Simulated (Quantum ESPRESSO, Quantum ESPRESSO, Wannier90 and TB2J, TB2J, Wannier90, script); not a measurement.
# Fe: do exchange couplings predict the energies of magnetic orders?

How well do couplings taken about one state of Fe predict the energy of another order?

Program: Quantum ESPRESSO, Wannier90 and TB2J. Level of theory: PBE, plane waves, collinear spins. Results are calculated unless marked as measured.

Most raw output is cut from this account.

The database entry behind the starting cell differs from later determinations by our own check (an axis about 0.7 % long against later determinations), so it need not match the best structure at ambient conditions.

## 1. Set-up

It takes space group Im-3m (No. 229, cubic). The conventional cell has a = 2.886 Å, b = 2.886 Å, c = 2.886 Å, α = 90.00°, β = 90.00°, γ = 90.00°. Fe has 8 Fe at 2.50 Å nearest.

The cell is taken from the Crystallography Open Database. 

## 2. Self-consistent run

Isotropic couplings come from the two spin channels of a collinear state, so this run has no spin–orbit coupling. It also sets the energy scale for the windows.

Starting order: parallel moments.

scf.in

```
&control
  calculation = 'scf', prefix = 'w', outdir = './tmp', pseudo_dir = './pseudo'
/
&system
  ibrav = 0, nat = 1, ntyp = 1
  ecutwfc = 77
  occupations = 'smearing', smearing = 'fd', degauss = 0.003675
  nbnd = 16
  nspin = 2
  starting_magnetization(1) = 0.262
/
&electrons
  conv_thr = 1e-09, mixing_beta = 0.4, mixing_mode = 'plain', electron_maxstep = 100
/
CELL_PARAMETERS angstrom
 -1.44300000 1.44300000 1.44300000
 1.44300000 -1.44300000 1.44300000
 1.44300000 1.44300000 -1.44300000
ATOMIC_SPECIES
 Fe 1.0 Fe.upf
ATOMIC_POSITIONS crystal
 Fe 0.00000000 0.00000000 0.00000000
K_POINTS automatic
 10 10 10 0 0 0
```

Command:

```bash
$ OMP_NUM_THREADS=1 mpirun -n 4 pw.x -nk 4 -in scf.in > scf.out
```

It took 14 s on 4 MPI ranks of Arm Neoverse N1, shared host; 54 s of CPU time.

Numbers from this step:

* Fermi energy: 17.26 eV
* magnetization: 2.32 μB
* absolute magnetization: 2.51 μB

Spin moment in the sphere by atom:

| atom | spin moment in the sphere (μB) |
| --- | --- |
| Fe1 | 2.41 |

The run ends ferromagnetic, in the typed pattern.

## 3. States on the Wannier mesh

This interface needs every point of a uniform mesh, without symmetry, and many empty states for the outer window.

nscf.in

```
&control
  calculation = 'nscf', prefix = 'w', outdir = './tmp', pseudo_dir = './pseudo', verbosity = 'low'
/
&system
  ibrav = 0, nat = 1, ntyp = 1
  ecutwfc = 77
  occupations = 'smearing', smearing = 'fd', degauss = 0.003675
  nbnd = 24
  nspin = 2
  starting_magnetization(1) = 0.262
  nosym = .true., noinv = .true.
/
&electrons
  conv_thr = 1e-09, mixing_beta = 0.4, mixing_mode = 'plain', electron_maxstep = 100, diago_full_acc = .true.
/
CELL_PARAMETERS angstrom
 -1.44300000 1.44300000 1.44300000
 1.44300000 -1.44300000 1.44300000
 1.44300000 1.44300000 -1.44300000
ATOMIC_SPECIES
 Fe 1.0 Fe.upf
ATOMIC_POSITIONS crystal
 Fe 0.00000000 0.00000000 0.00000000
K_POINTS crystal
343
 0.0000000000 0.0000000000 0.0000000000 0.00291545
 0.0000000000 0.0000000000 0.1428571429 0.00291545
 0.0000000000 0.0000000000 0.2857142857 0.00291545
 ... (the rest of the uniform mesh)
```

Command:

```bash
$ OMP_NUM_THREADS=1 mpirun -n 4 pw.x -nk 4 -in nscf.in > nscf.out
```

Run time: 69 s. Hardware: 4 MPI ranks; 4.6 min of CPU time.

## 4. The interface to Wannier90, spin up

Overlaps and projections are written for Wannier90; the same call with spin_component = 'down' serves the other channel.

pw2wan.in

```
&inputpp
  outdir = './tmp', prefix = 'w', seedname = 'w_up'
  write_mmn = .true., write_amn = .true., spin_component = 'up'
/
```

Command:

```bash
$ OMP_NUM_THREADS=1 mpirun -n 4 pw2wannier90.x -in pw2wan.in > pw2wannier90_up.out
```

Wall time 21 s (4 MPI ranks).

## 5. Wannier90, spin up

Wannier90 first disentangles the subspace, then fixes the gauge.

w_up.win

```
num_wann = 9
num_bands = 20
exclude_bands = 1-4
dis_win_max = 67.3
dis_froz_max = 20.26
dis_num_iter = 200
dis_conv_tol = 1e-7
dis_mix_ratio = 0.8
num_iter = 100
conv_tol = 1e-6
conv_window = 4
num_print_cycles = 50
guiding_centres = true
write_hr = true
write_xyz = true
begin projections
f=0.000000,0.000000,0.000000:s;p;d
end projections
begin unit_cell_cart
ang
 -1.44300000 1.44300000 1.44300000
 1.44300000 -1.44300000 1.44300000
 1.44300000 1.44300000 -1.44300000
end unit_cell_cart
begin atoms_frac
Fe 0.00000000 0.00000000 0.00000000
end atoms_frac
mp_grid = 7 7 7
begin kpoints
 0.0000000000 0.0000000000 0.0000000000
 0.0000000000 0.0000000000 0.1428571429
 0.0000000000 0.0000000000 0.2857142857
 ... (the rest of the uniform mesh)
end kpoints
```

Command:

```bash
$ OMP_NUM_THREADS=1 mpirun -n 4 wannier90.x w_up > wannier90_up.out
```

Read from the output:

```yaml
gauge_invariant_spread: 4.953 Å²
diagonal_spread: 0 Å²
off_diagonal_spread: 3.059 Å²
total_spread: 8.012 Å²
```

Interpolated by postw90 (geninterp) along a path through the zone, the model misses the run's bands near the Fermi energy by 7.7 meV r.m.s. (40 meV at most).

## 6. Wannier90, spin down

w_dn.win is the same file as w_up.win; the overlaps are those of the other spin channel.

Command:

```bash
$ OMP_NUM_THREADS=1 mpirun -n 4 wannier90.x w_dn > wannier90_dn.out
```

Numbers from this step:

```
gauge-invariant spread : 5.140 Å²
diagonal spread        : 0 Å²
off-diagonal spread    : 3.318 Å²
total spread           : 8.457 Å²
```

Interpolated by postw90 (geninterp) along a path through the zone, the model misses the run's bands near the Fermi energy by 9.3 meV r.m.s. (34 meV at most).

## 7. Couplings by TB2J, mesh 11×11×11

TB2J builds Green's functions from the two spin models and rotates the on-site exchange splitting of each magnetic atom.

Command:

```bash
$ OMP_NUM_THREADS=1 wann2J.py --posfile POSCAR --efermi 17.2648 --kmesh 11 11 11 --elements Fe --prefix_up w_up --prefix_down w_dn --emin -9.3 --nz 60 --rcut 8 --np 1 --output_path TB2J_results > tb2j.out
```

The first shells (meV; mean, least and largest); the sums below use all pairs:

| pair | distance (Å) | pairs | mean | least | largest |
| --- | --- | --- | --- | --- | --- |
| Fe-Fe | 2.499 | 8 | 4.45 | 4.45 | 4.45 |
| Fe-Fe | 2.886 | 6 | 14.4 | 14.4 | 14.4 |
| Fe-Fe | 4.081 | 12 | 0.257 | 0.257 | 0.257 |
| Fe-Fe | 4.786 | 24 | -1.50 | -1.50 | -1.50 |
| Fe-Fe | 4.999 | 8 | 0.568 | 0.568 | 0.568 |
| Fe-Fe | 5.772 | 6 | -1.16 | -1.16 | -1.15 |
| Fe-Fe | 6.290 | 24 | -0.267 | -0.268 | -0.267 |
| Fe-Fe | 6.453 | 24 | -0.0118 | -0.0122 | -0.0115 |

## 8. Order with parallel moments +

Each order is converged on its own, with no rigid moments, to test what the couplings predict.

order.in

```
&control
  calculation = 'scf', prefix = 'w', outdir = './tmp', pseudo_dir = './pseudo'
/
&system
  ibrav = 0, nat = 1, ntyp = 1
  ecutwfc = 77
  occupations = 'smearing', smearing = 'fd', degauss = 0.003675
  nspin = 2
  starting_magnetization(1) = 0.262
/
&electrons
  conv_thr = 1e-07, mixing_beta = 0.25, mixing_mode = 'local-TF', electron_maxstep = 100
/
CELL_PARAMETERS angstrom
 -1.44300000 1.44300000 1.44300000
 1.44300000 -1.44300000 1.44300000
 1.44300000 1.44300000 -1.44300000
ATOMIC_SPECIES
 Fe 1.0 Fe.upf
ATOMIC_POSITIONS crystal
 Fe 0.00000000 0.00000000 0.00000000
K_POINTS automatic
 14 14 14 0 0 0
```

Command:

```bash
$ OMP_NUM_THREADS=1 mpirun -n 4 pw.x -nk 4 -in order.in > order.out
```

It took 20 s on 4 MPI ranks; 79 s of CPU time.

The typed signs were kept, and the largest moment is 2.54 μB.

## 9. Order antiferro q=(1/2,1/2,1/2) +−

The next order is run with the same settings on a mesh of roughly like spacing.

order.in

```
&control
  calculation = 'scf', prefix = 'w', outdir = './tmp', pseudo_dir = './pseudo'
/
&system
  ibrav = 0, nat = 2, ntyp = 2
  ecutwfc = 77
  occupations = 'smearing', smearing = 'fd', degauss = 0.003675
  nspin = 2
  starting_magnetization(1) = 0.262
  starting_magnetization(2) = -0.262
/
&electrons
  conv_thr = 1e-07, mixing_beta = 0.25, mixing_mode = 'local-TF', electron_maxstep = 100
/
CELL_PARAMETERS angstrom
 -2.88600000 2.88600000 2.88600000
 0.00000000 0.00000000 2.88600000
 0.00000000 2.88600000 0.00000000
ATOMIC_SPECIES
 Fe1 1.0 Fe.upf
 Fe2 1.0 Fe.upf
ATOMIC_POSITIONS crystal
 Fe1 0.00000000 0.00000000 0.00000000
 Fe2 0.50000000 0.00000000 0.00000000
K_POINTS automatic
 14 14 14 0 0 0
```

Elapsed: 2.8 min, on 4 MPI ranks; 11 min of CPU time.

The typed signs were kept, and the largest moment is 2.08 μB.

## 10. Order antiferro q=(0,0,1/2) +−

This run holds the same structure in another cell (a 4.999 → 2.499 Å, b 2.886 → 2.499 Å, c 2.886 → 4.999 Å, α 90.0 → 109.5°, β 54.7 → 109.5°, γ 54.7 → 109.5°).

order.in, as its differences from that of step 9:

```diff
@@ -15,5 +15,5 @@
 CELL_PARAMETERS angstrom
- -2.88600000 2.88600000 2.88600000
- 0.00000000 0.00000000 2.88600000
- 0.00000000 2.88600000 0.00000000
+ -1.44300000 1.44300000 1.44300000
+ 1.44300000 -1.44300000 1.44300000
+ 2.88600000 2.88600000 -2.88600000
 ATOMIC_SPECIES
@@ -23,4 +23,4 @@
  Fe1 0.00000000 0.00000000 0.00000000
- Fe2 0.50000000 0.00000000 0.00000000
+ Fe2 0.00000000 0.00000000 0.50000000
 K_POINTS automatic
- 14 14 14 0 0 0
+ 14 14 7 0 0 0
```

The job ended after 2.4 min (4 MPI ranks; 9.6 min of CPU time).

The typed signs were kept, and the largest moment is 2.27 μB.

## 11. The test

With E = −Σ J e·e over ordered pairs, the couplings give each order's energy by summing J times the product of the signs. Wavevectors q are fractions of the reciprocal vectors of the primitive cell. Both columns are counted from the first order, in meV a magnetic atom.

| order | largest moment (μB) | self-consistent | from the couplings |
| --- | --- | --- | --- |
| ferro + | 2.54 | 0.0 | 0.0 |
| antiferro q=(1/2,1/2,1/2) +− | 2.08 | 510.6 | 46.0 |
| antiferro q=(0,0,1/2) +− | 2.27 | 244.1 | 123.0 |

## 12. Results

```json
{
 "energy of antiferro q=(1/2,1/2,1/2) +− above the first order": "510.6 meV self-consistent, 46.0 meV from the couplings",
 "energy of antiferro q=(0,0,1/2) +− above the first order": "244.1 meV self-consistent, 123.0 meV from the couplings"
}
```

In words: For antiferro q=(1/2,1/2,1/2) +− the couplings predict 46.0 meV and the self-consistent runs give 510.6 meV, a ratio of 0.09. The moment changes from 2.54 to 2.08 μB, so the two orders aren't linked by a rigid rotation alone. For antiferro q=(0,0,1/2) +− the couplings predict 123.0 meV and the self-consistent runs give 244.1 meV, a ratio of 0.50. The moment changes from 2.54 to 2.27 μB, so the two orders aren't linked by a rigid rotation alone. Of the orders run, ferro + lies lowest. The couplings rank the two other orders the wrong way round. The couplings were taken on one mesh alone. The couplings reach to 7.5 Å, describe small rotations about one state, and rest on the on-site splitting alone; TB2J also has known faults with misplaced Wannier centres. Other orders than these were not tried.

[Logs and program files are shortened in this print: banners, set-up blocks, solver, clock and traceback lines can be left out without a mark of their own.]

[Logs are printed without paths, hosts, clocks, repeated set-up lines and the standing remarks that a program may print on its own settings, such as how far it seeks lower states.]

[Hosts, paths, dates, database ids (printed as entryN), source tags and the programs' standing remarks are cut or masked in the printed files.]

[Where a cell is said to come from a database of computed structures, the database is the Materials Project.]

[Lattice constants of own cells that a recipe calls measured were typed without a cited source.]

[This study's Quantum ESPRESSO runs used version 7.5.]
